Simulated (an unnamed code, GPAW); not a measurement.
**How little is enough? Convergence of the optics of CdCl2 (model structure)**

Aim: the cheapest settings that give the static response of CdCl2 (model structure) within 1 % of the best run. The cell is first relaxed with the unnamed code.

Method: DFT, PBE, plane-wave PAW (GPAW data sets), scalar-relativistic, RPA, optical limit, in GPAW 26.7.0.

### 1. The structure

The cell holds 3 atoms: 1 Cd and 2 Cl. Its edges and angles: a = 3.925 Å, b = 3.925 Å, c = 29.459 Å, α = 90.0°, β = 90.0°, γ = 90.0°. All Zn replaced by Cd in a single layer of ZnCl2. Vacuum lies along c. The height across the vacuum is the one that the program set for its solve, not the one typed.

As a file:

```cif
data_structure
_symmetry_space_group_name_H-M 'P 1'
_symmetry_Int_Tables_number 1
_cell_length_a 3.9247
_cell_length_b 3.9247
_cell_length_c 29.4590
_cell_angle_alpha 90.000
_cell_angle_beta 90.000
_cell_angle_gamma 90.000
_cell_volume 453.77
loop_
_atom_site_label
_atom_site_type_symbol
_atom_site_fract_x
_atom_site_fract_y
_atom_site_fract_z
_atom_site_occupancy
Cd1 Cd 0.00000 0.00000 0.31684 1
Cl2 Cl 0.50000 0.00000 0.36486 1
Cl3 Cl 0.00000 0.50000 0.26881 1
```

### 2. Relaxation

Spectra hang on bond lengths, so the cell is first brought to its minimum.

input.yaml

```yaml
crystal:
  lattice:
    - [3.92472393, 0.0, 0.0]
    - [0.0, 3.92472393, 0.0]
    - [0.0, 0.0, 18.6675]
  atoms:
    - { symbol: Cd, position: [0.0, 0.0, 0.5] }
    - { symbol: Cl, position: [0.5, 0.0, 0.57578716] }
    - { symbol: Cl, position: [0.0, 0.5, 0.42421284] }
  periodic: [true, true, false]
kpoints:
  mp_grid: { grid: [6, 6, 1] }
scf:
  occupations: { method: fermi_dirac, width: 0.05 }
hamiltonian:
  xc: pbe
output:
  forces: true
  stress: true
relax:
  f_tol: 0.02
  max_steps: 50
  cell: {}
```

Command:

```sh
$ dft run input.yaml --threads 1 --pin off --max-ram 5120MiB --backend cpu --events-out ev --progress --plain --runs-dir out
```

Numbers of over 12 decimals in the logs are rounded to 6 here.

What it wrote:

```text
[...]
--- Relaxed structure (6 steps of the walk, 6 accepted, 1 SCFs on fresh bases) ---
  F+E_penalty+E_count = -10416.62395107 eV   max|allowed force component| = 8.622e-4 eV/Å   (the final SCF, on the basis selected at the relaxed cell)
  cell:  # Å, volume = 489.1405 Å³
    - [4.074812, 0.0, 0]
    - [0.0, 4.074812, 0.0]
    - [0, 0.0, 29.4590272372]
  atoms:
    - { symbol: Cd, position: [0, 0.0, 0.316838] }
    - { symbol: Cl, position: [0.5, 0.0, 0.366519] }
    - { symbol: Cl, position: [0, 0.5, 0.267157] }
[key lines of the parts left out:]
SCF converged after 6 iterations
Free energy (F): -10416.623951 eV
Fermi energy:    -6.083453 eV
P = ½ c Tr σ = 0.0045 N/m
```

Elapsed: 42 s, on 1 thread of Arm Neoverse V2, shared host; peak memory 0.51 GiB.

The relaxation ends with a largest force component of 8.6e-4 eV/Å.

### 3. Ground state

The self-consistent density comes first; it also tells whether there is a gap, which decides the occupations and the need for a Drude term.

The cell differs from the one that the last finished run ended in (c 29.459 → 18.668 Å).

gs.py

```python
from ase import Atoms
from ase.dft.bandgap import bandgap
from gpaw import GPAW, PW, FermiDirac

atoms = Atoms(['Cd', 'Cl', 'Cl'],
              cell=[[4.074812176300, 0.000000000000, 0.000000000000],
                    [0.000000000000, 4.074812176300, 0.000000000000],
                    [0.000000000000, 0.000000000000, 18.667500000000]],
              scaled_positions=[[1.000000000000, 0.000000000000, 0.500000000000],
                                [0.500000000000, 0.000000000000, 0.578401347100],
                                [1.000000000000, 0.500000000000, 0.421598652900]],
              pbc=[True, True, False])
atoms.calc = GPAW(mode=PW(500), xc='PBE', kpts={'size': (6, 6, 1), 'gamma': True},
                  occupations=FermiDirac(0.05), maxiter=150, txt='gs.txt')
print('energy (eV)', atoms.get_potential_energy())
print('Fermi level (eV)', atoms.calc.get_fermi_level())
print('valence electrons', atoms.calc.get_number_of_electrons())
print('gap (eV)', bandgap(atoms.calc, output=None)[0])
print('direct gap (eV)', bandgap(atoms.calc, direct=True, output=None)[0])
atoms.calc.write('gs.gpw')
```

Command:

```sh
$ OMP_NUM_THREADS=1 python gs.py
```

What it wrote:

```text
__  _  _
 | _ |_)|_||  |
 |__||  | ||/\| - 26.7.0

Versions:
  Python: 3.12.14
  ASE:    3.29.0
  Numpy:  2.5.5
  Scipy:  1.18.1
  Libxc:  7.0.0

Input parameters:
  mode=PW(ecut=500.0),
  kpts=MonkhorstPack(size=(6, 6, 1), gamma=True),
  maxiter=150,
  occupations=Occupations(name='fermi-dirac', width=0.05, fixmagmom=False),
  xc=XC(name='PBE')

Diagonalizing LCAO Hamiltonian
Converting LCAO to pw mode
    .---------.
[...]
|          6 |       -11.653 |     2.000 |
[...]
|         15 |         1.869 |     0.000 |
|         16 |         2.058 |     0.000 |

Gap: 3.638 eV
Transition (v -> c):
  (s=0, k=0, n=12, [0.00, 0.00, 0.00]) -> (s=0, k=0, n=13, [0.00, 0.00, 0.00])
No difference between direct/indirect transitions
vacuum-level: 2.241  # V

--- standard output ---
energy (eV) -7.693837
Fermi level (eV) -3.690208
valence electrons 26.0
gap (eV) 3.638121
direct gap (eV) 3.638121
[key lines of the parts left out:]
Converged in 9 steps
Free energy:      -7.693837
dipole moment: (-28.556626, -28.556626, -0.000022)  # |e|*Ang
```

There is a gap, 3.64 eV on this mesh (points off the mesh can give less), so no carriers' term is needed.

### 4. Bands for the response

The response needs many more empty bands than the density does.

nscf.py

```python
from ase.dft.bandgap import bandgap
from gpaw import GPAW, FermiDirac

calc = GPAW('gs.gpw').fixed_density(kpts={'size': (14, 14, 1), 'gamma': True}, nbands=76, convergence={'bands': 70},
                                    occupations=FermiDirac(0.001), txt='nscf.txt')
print('gap (eV)', bandgap(calc, output=None)[0])
print('direct gap (eV)', bandgap(calc, direct=True, output=None)[0])
print('top band over the Fermi level (eV)', min(calc.get_eigenvalues(kpt=k)[69] for k in range(len(calc.get_ibz_k_points()))) - calc.get_fermi_level())
calc.write('full.gpw', mode='all')
```

Command:

```sh
$ OMP_NUM_THREADS=1 python nscf.py
```

What it wrote:

```text
Diagonalizing LCAO Hamiltonian
Converting LCAO to pw mode
convergence criteria:
- Maximum integral of absolute [eigenst]ate change: 4e-08 eV^2 / valence electron
maximum number of iterations: 150

SCF iterations
|iter     |      energy | eigst |  dens |
|iter:   1||             | +3.78 |       |
|iter:   2||             | +2.40 |       |
|iter:   3||             | +1.45 |       |
[...]
|iter:  21||             | -6.96 |       |
|iter:  22||             | -7.24 |       |
|iter:  23||             | -7.55c|       |
SCF steps: 23
  __  _  _
 | _ |_)|_||  |
 |__||  | ||/\| - 26.7.0

Versions:
  Python: 3.12.14
  ASE:    3.29.0
  Numpy:  2.5.5
  Scipy:  1.18.1
  Libxc:  7.0.0

Input parameters:
  mode=PW(ecut=500.0),
  convergence={'bands': 70},
  gpts=array([24, 24, 98]),
  kpts=MonkhorstPack(size=(14, 14, 1), gamma=True),
  maxiter=150,
  nbands=76,
  occupations=Occupations(name='fermi-dirac', width=0.001, fixmagmom=False),
  parallel={},
  xc=XC(name='PBE')

--- standard output ---
gap (eV) 3.638121
direct gap (eV) 3.638121
top band over the Fermi level (eV) 20.686131
```

### 5. Dielectric function, RPA

Transitions between filled and empty bands, summed over the zone, give the optical response, so mesh, band count and broadening shape it.

The induced potential is part of this response.

df.py

```python
from gpaw.response.df import DielectricFunction

df = DielectricFunction('full.gpw', frequencies={'type': 'nonlinear', 'domega0': 0.03, 'omega2': 8},
                        ecut=60,
                        eta=0.15,
                        nbands=70,
                        truncation='2D',
                        txt='df.txt')
for direction in ['x']:
    df.get_polarizability(xc='RPA', direction=direction, filename=f'df_{direction}.csv')
```

Command:

```sh
$ OMP_NUM_THREADS=1 python df.py
```

What it wrote:

```text
Using integrator: PointIntegrator
NonLinearFrequencyDescriptor(from 0.000 to 38.041 eV, 428 points)
Nonperiodic BCs:  [False False  True]
Using integrator: PointIntegrator
NonLinearFrequencyDescriptor(from 0.000 to 38.041 eV, 428 points)
Nonperiodic BCs:  [False False  True]

Calculating chi0 body with:
    Ground state adapter containing:
    Number of spins: 1
    Number of kpoints: 196
    Number of irreducible kpoints: 36
    Number of completely occupied states: 13
    Number of partially occupied states: 13

    Linear response parametrization:
    q_c: [0.0, 0.0, 0.0]
[...]
Calculating chi0 optical extensions with:
    Ground state adapter containing:
    Number of spins: 1
    Number of kpoints: 196
    Number of irreducible kpoints: 36
    Number of completely occupied states: 13
    Number of partially occupied states: 13

    Linear response parametrization:
    Number of frequency points: 428
    Planewave cutoff: 60.0
    Number of bands: 70
    Number of planewaves: 331
    Broadening (eta): 0.15
Integrating chi0 head and wings.

Symmetries of q_c:
    Direct symmetries (Uq -> q): 8
    Indirect symmetries (TUq -> q): 8
In total 16 allowed symmetries.

36 groups of equivalent kpoints. 81.632653% reduction.

Integral kind: spectral function wings
```

The absorbance of the free sheet, E ∥ x has structure finer than the step of the table below, so its rows give means over 0.5 eV, whole bins alone (the curve runs from 0 to 15.0 eV). Peaks (eV: height): 5.51: 4.15, 8.21: 6.25, 11.03: 6.21.

Values under the direct gap are tails of Lorentzian lines. Table of absorbance of the free sheet, E ∥ x by photon energy; means over each step:

photon energy (eV), absorbance of the free sheet, E ∥ x (%) and a bar:
```
      0.5       0.00 
      1.0       0.00 
      1.5       0.01 
      2.0       0.02 
      2.5       0.04 
      3.0       0.09 
      3.5       0.43 ##
      4.0       1.24 ######
      4.5       1.65 ########
      5.0       2.45 ############
      5.5       3.75 ###################
      6.0       2.78 ##############
      6.5       2.59 #############
      7.0       3.30 ################
      7.5       3.38 #################
      8.0       5.40 ###########################
      8.5       5.16 ##########################
      9.0       4.90 ########################
      9.5       4.40 ######################
     10.0       5.18 ##########################
     10.5       5.54 ###########################
     11.0       6.05 ##############################
     11.5       5.31 ##########################
     12.0       4.39 ######################
     12.5       4.51 ######################
     13.0       4.62 #######################
     13.5       4.09 ####################
     14.0       3.75 ###################
     14.5       3.05 ###############
```

### 6. K-mesh of the sum at mesh points

A plain sum over mesh points converges slowly, because sharp features of the joint density of states are sampled at few places.

df.py is that of step 5.

Each run of this series follows a band step on its own mesh, and only the first axis is run.

| k-mesh of the sum at mesh points | static polarisability along x (Å) | against the last (%) | curve against the last (%) |
| --- | --- | --- | --- |
| 6×6×1 | 0.8029 | +0.30 | 7.7 |
| 7×7×1 | 0.8011 | +0.07 | 5.8 |
| 14×14×1 | 0.8005 | +0.00 | 0.0 |

The curve's departure is the area between Im ε of a run and of the last, over the area under the last, as far as both reach.

The absorbance of the free sheet has structure finer than the step of the table below, so its rows give means over 0.5 eV, whole bins alone (the curve runs from 0 to 15.0 eV). Peaks (eV: height): 6×6×1 5.32: 4.26, 6.07: 3.47, 8.15: 6.63, 10.24: 6.16; 7×7×1 5.37: 3.91, 6.99: 3.73, 8.03: 6.18, 8.89: 5.53, 11.33: 6.00, 12.75: 4.96; 14×14×1 5.51: 4.15, 8.21: 6.25, 11.03: 6.21.

The runs together. Absorbance of the free sheet against photon energy; means over each step:

| photon energy (eV) | 6×6×1 (%) | 7×7×1 (%) | 14×14×1 (%) |
| --- | --- | --- | --- |
| 0.5 | 9.1e-4 | 9.0e-4 | 9.0e-4 |
| 1.0 | 0.00363 | 0.00360 | 0.00358 |
| 1.5 | 0.00899 | 0.00889 | 0.00884 |
| 2.0 | 0.0189 | 0.0186 | 0.0185 |
| 2.5 | 0.0389 | 0.0381 | 0.0376 |
| 3.0 | 0.0952 | 0.0912 | 0.0880 |
| 3.5 | 0.503 | 0.455 | 0.434 |
| 4.0 | 1.20 | 1.18 | 1.24 |
| 4.5 | 1.74 | 1.71 | 1.65 |
| 5.0 | 2.49 | 2.52 | 2.45 |
| 5.5 | 3.37 | 3.41 | 3.75 |
| 6.0 | 3.02 | 3.21 | 2.78 |
| 6.5 | 2.76 | 2.35 | 2.59 |
| 7.0 | 3.08 | 3.39 | 3.30 |
| 7.5 | 3.32 | 3.19 | 3.38 |
| 8.0 | 5.49 | 5.57 | 5.40 |
| 8.5 | 5.17 | 5.09 | 5.16 |
| 9.0 | 5.01 | 4.92 | 4.90 |
| 9.5 | 4.30 | 4.38 | 4.40 |
| 10.0 | 5.06 | 5.22 | 5.18 |
| 10.5 | 5.88 | 5.65 | 5.54 |
| 11.0 | 5.73 | 5.75 | 6.05 |
| 11.5 | 5.34 | 5.55 | 5.31 |
| 12.0 | 4.53 | 4.41 | 4.39 |
| 12.5 | 4.51 | 4.43 | 4.51 |
| 13.0 | 4.45 | 4.53 | 4.62 |
| 13.5 | 4.19 | 4.24 | 4.09 |
| 14.0 | 3.64 | 3.64 | 3.75 |
| 14.5 | 3.20 | 3.19 | 3.05 |

Even the cheapest run, 6×6×1, lies within 1 % of the last. The curve still moves by 6 % between the last two runs.

### 7. Number of bands

Each empty band adds transitions at higher energy and a little to the static response.

Edit df.py of step 6 so:

```diff
@@ -5,3 +5,3 @@
                         eta=0.15,
-                        nbands=70,
+                        nbands=18,
                         truncation='2D',
```

The other runs of the series differ from it in this setting alone.

| number of bands | static polarisability along x (Å) | against the last (%) |
| --- | --- | --- |
| 18 bands | 0.6036 | -24.59 |
| 22 bands | 0.7066 | -11.73 |
| 30 bands | 0.7745 | -3.25 |
| 47 bands | 0.794 | -0.81 |
| 70 bands | 0.8005 | +0.00 |

The runs together. Absorbance of the free sheet against photon energy; read off at these points:

| photon energy (eV) | 18 bands (%) | 30 bands (%) | 70 bands (%) |
| --- | --- | --- | --- |
| 0.2 | 1.2e-4 | 1.3e-4 | 1.3e-4 |
| 0.4 | 4.9e-4 | 5.2e-4 | 5.2e-4 |
| 0.6 | 0.00111 | 0.00119 | 0.00119 |
| 0.8 | 0.00202 | 0.00215 | 0.00217 |
| 1.0 | 0.00324 | 0.00346 | 0.00348 |
| 1.2 | 0.00484 | 0.00515 | 0.00518 |
| 1.4 | 0.00688 | 0.00732 | 0.00736 |
| 1.6 | 0.00946 | 0.0101 | 0.0101 |
| 1.8 | 0.0127 | 0.0135 | 0.0136 |
| 2.0 | 0.0169 | 0.0180 | 0.0181 |
| 2.2 | 0.0224 | 0.0237 | 0.0239 |
| 2.4 | 0.0296 | 0.0314 | 0.0317 |
| 2.6 | 0.0397 | 0.0420 | 0.0424 |
| 2.8 | 0.0542 | 0.0574 | 0.0580 |
| 3.0 | 0.0771 | 0.0817 | 0.0827 |
| 3.2 | 0.119 | 0.126 | 0.128 |
| 3.4 | 0.214 | 0.228 | 0.231 |
| 3.6 | 0.516 | 0.551 | 0.562 |
| 3.8 | 0.992 | 1.06 | 1.08 |
| 4.0 | 1.15 | 1.23 | 1.25 |
| 4.2 | 1.28 | 1.36 | 1.38 |
| 4.4 | 1.40 | 1.49 | 1.50 |
| 4.6 | 1.69 | 1.78 | 1.79 |
| 4.8 | 1.93 | 2.02 | 2.04 |
| 5.0 | 2.18 | 2.27 | 2.31 |
| 5.2 | 2.92 | 3.03 | 3.09 |

From 47 bands on, the result stays within 1 % of the last run.

### 8. Local-field cutoff

This series holds local fields. The dielectric matrix grows with this cutoff, and its cost grows faster.

Edit df.py of step 7 so:

```diff
@@ -3,5 +3,5 @@
 df = DielectricFunction('full.gpw', frequencies={'type': 'nonlinear', 'domega0': 0.03, 'omega2': 8},
-                        ecut=60,
+                        ecut=10,
                         eta=0.15,
-                        nbands=18,
+                        nbands=70,
                         truncation='2D',
```

The other runs of the series differ from it in this setting alone.

| local-field cutoff | static polarisability along x (Å) | against the last (%) | main peak (eV) | curve against the last (%) |
| --- | --- | --- | --- | --- |
| 10 eV | 0.9566 | +19.50 | 10.82 | 29.9 |
| 20 eV | 0.8097 | +1.14 | 10.99 | 4.2 |
| 40 eV | 0.8044 | +0.48 | 11.00 | 1.9 |
| 60 eV | 0.8005 | +0.00 | 8.18 | 0.0 |

The absorbance of the free sheet has structure finer than the step of the table below, so its rows give means over 0.5 eV, whole bins alone (the curve runs from 0 to 15.0 eV). Peaks (eV: height): 10 eV 5.47: 4.41, 8.15: 8.45, 10.81: 9.10; 40 eV 5.47: 4.17, 8.15: 6.16, 11.03: 6.29; 60 eV 5.51: 4.15, 8.21: 6.25, 11.03: 6.21.

The runs together. Table of absorbance of the free sheet by photon energy; means over each step:

| photon energy (eV) | 10 eV (%) | 40 eV (%) | 60 eV (%) |
| --- | --- | --- | --- |
| 0.5 | 0.00103 | 9.1e-4 | 9.0e-4 |
| 1.0 | 0.00410 | 0.00365 | 0.00358 |
| 1.5 | 0.0101 | 0.00902 | 0.00884 |
| 2.0 | 0.0209 | 0.0189 | 0.0185 |
| 2.5 | 0.0421 | 0.0387 | 0.0376 |
| 3.0 | 0.0974 | 0.0914 | 0.0880 |
| 3.5 | 0.479 | 0.461 | 0.434 |
| 4.0 | 1.29 | 1.29 | 1.24 |
| 4.5 | 1.73 | 1.70 | 1.65 |
| 5.0 | 2.77 | 2.56 | 2.45 |
| 5.5 | 3.97 | 3.77 | 3.75 |
| 6.0 | 2.93 | 2.72 | 2.78 |
| 6.5 | 2.87 | 2.55 | 2.59 |
| 7.0 | 3.53 | 3.17 | 3.30 |
| 7.5 | 4.45 | 3.34 | 3.38 |
| 8.0 | 7.53 | 5.33 | 5.40 |
| 8.5 | 6.95 | 5.06 | 5.16 |
| 9.0 | 6.73 | 4.83 | 4.90 |
| 9.5 | 6.62 | 4.39 | 4.40 |
| 10.0 | 8.15 | 5.19 | 5.18 |
| 10.5 | 8.65 | 5.58 | 5.54 |
| 11.0 | 8.49 | 6.11 | 6.05 |
| 11.5 | 6.37 | 5.23 | 5.31 |
| 12.0 | 5.60 | 4.23 | 4.39 |
| 12.5 | 6.27 | 4.49 | 4.51 |
| 13.0 | 5.67 | 4.67 | 4.62 |
| 13.5 | 5.05 | 4.16 | 4.09 |
| 14.0 | 4.51 | 3.78 | 3.75 |
| 14.5 | 4.25 | 3.08 | 3.05 |

From 40 eV on, the result stays within 1 % of the last run. The whole curve is within 5 % from 20 eV on.

### 9. Results

```
k-mesh of the sum at mesh points : 6×6×1 (0.8029 Å)
number of bands                  : 47 bands (0.7940 Å)
local-field cutoff               : 40 eV (0.8044 Å)
```

What this shows: Settings that hold the static response within 1 %: number of bands: 47 bands; local-field cutoff: 40 eV; k-mesh of the sum at mesh points: 6×6×1. The static response is most sensitive to the number of bands, where the cheapest run is off by 24.6 %. For the whole curve within 5 %: local-field cutoff: 20 eV. Converging each setting alone doesn't prove that they hold together. Convergence concerns the numerics only. Excitons and phonon-assisted transitions are missing; PBE gaps are as a rule too small, which pulls the onset down and the polarisability up. The sum runs over mesh points, so small or evenly spaced maxima can still be ripples of the mesh. GPAW gives the polarisability directly, with the Coulomb interaction cut off across the sheet. In this version of GPAW the matrix elements of the optical limit are incomplete, which can lower ε − 1 by up to a tenth where first-row anions or d states rule, and shift it by more in d metals. Besides steps told in other documents, this task had 2 steps that the program refused or didn't finish and 1 step that ran out of time; those not told in a step above aren't shown.

[Machine, clock and banner lines and Python warnings are left out of the logs.]

[Logs are printed without paths, hosts, clocks, repeated set-up lines and the standing remarks that a program may print on its own settings, such as how far it seeks lower states.]

[Hosts, paths, dates, database ids (printed as entryN), source tags and the programs' standing remarks are cut or masked in the printed files.]
